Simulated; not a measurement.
# Sr2CaWO6: unfolded bands, part 3 of 3

Wanted: the spectral function A(k,E) of Sr2CaWO6 along the parent's path. Spin–orbit coupling is left out of the bands unless a step names it.

DFT, LDA, plane-wave PAW, default files, scalar-relativistic.

So far, gap on the path (eV): step 2 (effective bands) 2.59.

### 3. Other settings

This step: DFT, LDA, plane-wave PAW, default files, scalar-relativistic; changed: kpoints.mp_grid.grid = [3, 3, 3], scf.algorithm = "direct_min".

Other settings are tried.

input.yaml reads:

```yaml
crystal:
  lattice:
    - [0.0, 4.187605, 4.187605]
    - [4.187605, 0.0, 4.187605]
    - [4.187605, 4.187605, 0.0]
  atoms:
    - { symbol: W, position: [0.0, 0.0, 0.0] }
    - { symbol: Sr, position: [0.25, 0.25, 0.25] }
    - { symbol: Sr, position: [0.75, 0.75, 0.75] }
    - { symbol: Ca, position: [0.5, 0.5, 0.5] }
    - { symbol: O, position: [0.232293, 0.767707, 0.767707] }
    - { symbol: O, position: [0.232293, 0.232293, 0.767707] }
    - { symbol: O, position: [0.767707, 0.232293, 0.232293] }
    - { symbol: O, position: [0.232293, 0.767707, 0.232293] }
    - { symbol: O, position: [0.767707, 0.232293, 0.767707] }
    - { symbol: O, position: [0.767707, 0.767707, 0.232293] }
kpoints:
  mp_grid: { grid: [3, 3, 3] }
scf:
  occupations: { method: fermi_dirac, width: 0.02 }
  n_extra_bands: 10
  algorithm: direct_min
hamiltonian:
  xc: lda
  pseudopotentials: { kind: paw }
output:
  forces: true
  stress: true
  eigenstates:
    kpoints:
      - [0.0, 0.0, 0.0]
      - [0.25, 0.0, 0.25]
      - [0.5, 0.0, 0.5]
      - [0.5, 0.25, -0.25]
      - [0.5, 0.5, 0.0]
      - [0.375, 0.375, -0.25]
      # [... 7 more points ...]
      - [-0.375, 0.25, -0.375]
      - [-0.25, -0.25, 0.0]
    e_range: [-12.0, 8.0]
    unfold: { supercell_matrix: [[0, 1, 1], [1, 0, 1], [1, 1, 0]] }
```

Started as:

```console
dft run input.yaml --threads 4 --pin off --max-ram 10240MiB --backend cpu --events-out ev --progress --plain --runs-dir out
```

Numbers of over 12 decimals in the logs are rounded to 6 here.

Output:

```text
[...]
Crystal: 10 atoms, lattice volume = 146.868 Å³
Basis set: ecut = 420 eV, 2837 PW (Γ)
Bands: 50, of which v1, the nominal top of the filled ones, is band 40 counted from 1 (39 counted from 0)
Symmetry: 48 space group operations
[...]
k-points: 4 of 27
[...]
SCF iter   1: F=—  HF=-22135.715074 eV  |F-HF|=—  |Δ(HF+E_count)|=         —  Δρ=1.72e-2  dr2=4.27e-1  ethr=1.77e-3  ⟨swp⟩=16.0  Hψ=1051  notcnv=0
[...]
SCF iter   7: F=-22135.619876 eV  HF=-22135.619876 eV  |F-HF|=5.89e-9  |Δ(HF+E_count)|=   1.08e-8  Δρ=2.18e-6  dr2=6.75e-9  ethr=4.90e-11  ⟨swp⟩=3.0  Hψ=472  notcnv=0
SCF 1 converged in 7 iterations: F = -22135.619876 eV  dr2 = 6.75e-9
  Residual-converged pass: ⟨swp⟩=3.0  Hψ=440  notcnv=0  max |occ|·‖R‖ = 5.7e-6 eV (tolerance 6.7e-6 eV)  dr2=7.00e-9  dr2_onsite=5.54e-10  max |Δocc| = 0.0e0
[...]
NSCF: frozen V_eff on 15 k-points
SCF converged after 7 iterations
Stability not checked: this state was not tested for a lower state beside it, because a direct minimisation reached the state, and no test of it is asked (direct_minimisation; see scf.lower_state_search)
Free energy (F): -22135.619876 eV
[...]
Internal energy: -22135.619876 eV  (E = F + TS)
E sigma→0 (E₀):  -22135.619876 eV
Fermi energy:    9.020320 eV
[...]
--- Forces (eV/Å), atoms counted from 1 ---
  atom   1  W      0.00000000     0.00000000     0.00000000
  atom   2  Sr     0.00000000     0.00000000    -0.00000000
  atom   3  Sr     0.00000000    -0.00000000     0.00000000
  atom   4  Ca     0.00000000    -0.00000000     0.00000000
  atom   5  O      0.86595555     0.00000000    -0.00000000
  atom   6  O     -0.00000000     0.00000000    -0.86595555
  atom   7  O     -0.86595555    -0.00000000     0.00000000
  atom   8  O      0.00000000    -0.86595555     0.00000000
  atom   9  O     -0.00000000     0.86595555    -0.00000000
  atom  10  O      0.00000000     0.00000000     0.86595555
  max |Σ_I F_I| component: 2.22e-16 eV/Å
--- Stress (GPa, compression-positive) ---
      -11.582832       0.000000       0.000000
       -0.000000     -11.582832       0.000000
        0.000000       0.000000     -11.582832
  P = ⅓ Tr σ = -11.5828 GPa (-115.828 kbar)
--- Band table (eV) ---
  k-point 0: bands = [... 36 lower, 7.2993, 7.7182, 7.7182, 7.7182, 10.4554, 10.4554, 10.4554, 11.9336, ... 6 higher]
  k-point 1: bands = [... 36 lower, 6.9316, 7.3152, 7.3152, 7.5118, 10.7997, 10.9498, 10.9498, 13.2047, ... 6 higher]
  k-point 2: bands = [... 36 lower, 6.9594, 7.1682, 7.1682, 7.6691, 10.3332, 11.3727, 11.3727, 13.3509, ... 6 higher]
  k-point 3: bands = [... 36 lower, 6.8559, 6.9466, 7.0762, 7.3986, 10.8226, 11.2443, 11.3631, 14.0157, ... 6 higher]
```

The job ended after 2.7 s (4 threads of Intel Xeon 6975P-C (Granite Rapids), shared host; peak memory 0.59 GiB).

Residual by cycle:

cycle, log10 residual and a bar from the least value:
```
        1       -0.4 #############################
        2       -0.2 ##############################
        3       -1.5 #########################
        4       -3.2 ###################
        5       -6.2 ########
        6       -7.4 ###
        7       -8.2
```

The run finished with changed settings (kpoints.mp_grid.grid = [3, 3, 3] and scf.algorithm = "direct_min"); it serves as a test.

Side by side:

```
                    quantity   this run  sound run  difference
            free energy (eV)  -22135.62  -22135.63      0.0108
energy at zero smearing (eV)  -22135.62  -22135.63      0.0108
           Fermi energy (eV)     9.0203     9.0131     0.00722
              pressure (GPa)    -11.583    -11.598      0.0152
      gap on the k-mesh (eV)     2.6150     2.5876      0.0273
```

### 4. What came out

```
least gap of the main run, on its meshes and path                                                       : 2.59 eV
valence top among the solved points                                                                     : 0.00 eV, weight 0.93 at (0.50, 0.50, 0.50) of the small cell's zone
conduction bottom among the solved points                                                               : 2.59 eV, weight 0.59 at (0.00, 0.50, 0.00) of the small cell's zone
weight of the stored levels near the edges (6 eV each way at most) held by levels of under half a state : 17 %, in 9.0 levels a point
strongest listed peak within 13 eV of the zero, at 1486.7 eV                                            : 3.9 eV binding, mostly W 5d
strongest listed peak within 13 eV of the zero, at 21.2 eV                                              : 3.9 eV binding, mostly O 2p
W 5d centre of the filled part                                                                          : -6.06 eV (3.8 states an atom)
```

**Reading.** In Sr2CaWO6, 60 % of the unfolded weight of the stored levels near the edges (6 eV each way at most) lies in levels of weight 0.8 or more, which follow one band of the small cell, and 17 % in levels under 0.5; close or degenerate levels can share a band's weight without a visible splitting, and the cell has a gap of 2.59 eV. At 21.2 eV the valence spectrum has its highest listed peaks within 10.8 eV at 0.9 eV (O 2p), 1.4 eV (O 2p), 1.6 eV (O 2p), 2.2 eV (O 2p) and 3.9 eV (O 2p). At 1486.7 eV the valence spectrum has its highest listed peak within 13 eV at 3.9 eV (W 5d), and the deeper Sr 4p line at 15.4 eV is higher still (without the spin–orbit splitting that a measurement shows). The shell named is the one with most of the intensity, cross sections included, not always the one with most states there. The structure comes from a computed Materials Project entry, not from a measurement. Spin–orbit coupling is left out, which matters for the heavy atoms here. Semilocal Kohn–Sham gaps are too small. The cell isn't relaxed at this level (forces up to 0.86 eV/Å). The small cell is a construct: the lattice that results if the sites told apart by the superstructure are taken as alike. No such crystal need exist. Point labels of the unfolded spectra are those of the small cell's ideal zone; band tables of other cells use their own zones, and a strained cell shifts the points a little. In an ordered cell, fractional weights come from the new period, which folds the small cell's bands onto each other and mixes them.

[Logs are printed without paths, hosts, clocks, repeated set-up lines and the standing remarks that a program may print on its own settings, such as how far it seeks lower states.]

[Hosts, paths, dates, database ids (printed as entryN), source tags and the programs' standing remarks are cut or masked in the printed files.]

[Maps of the electrostatic potential energy from the program leave out the sawtooth potential of an applied field or a dipole correction, so their vacuum need not be flat; work functions include it.]
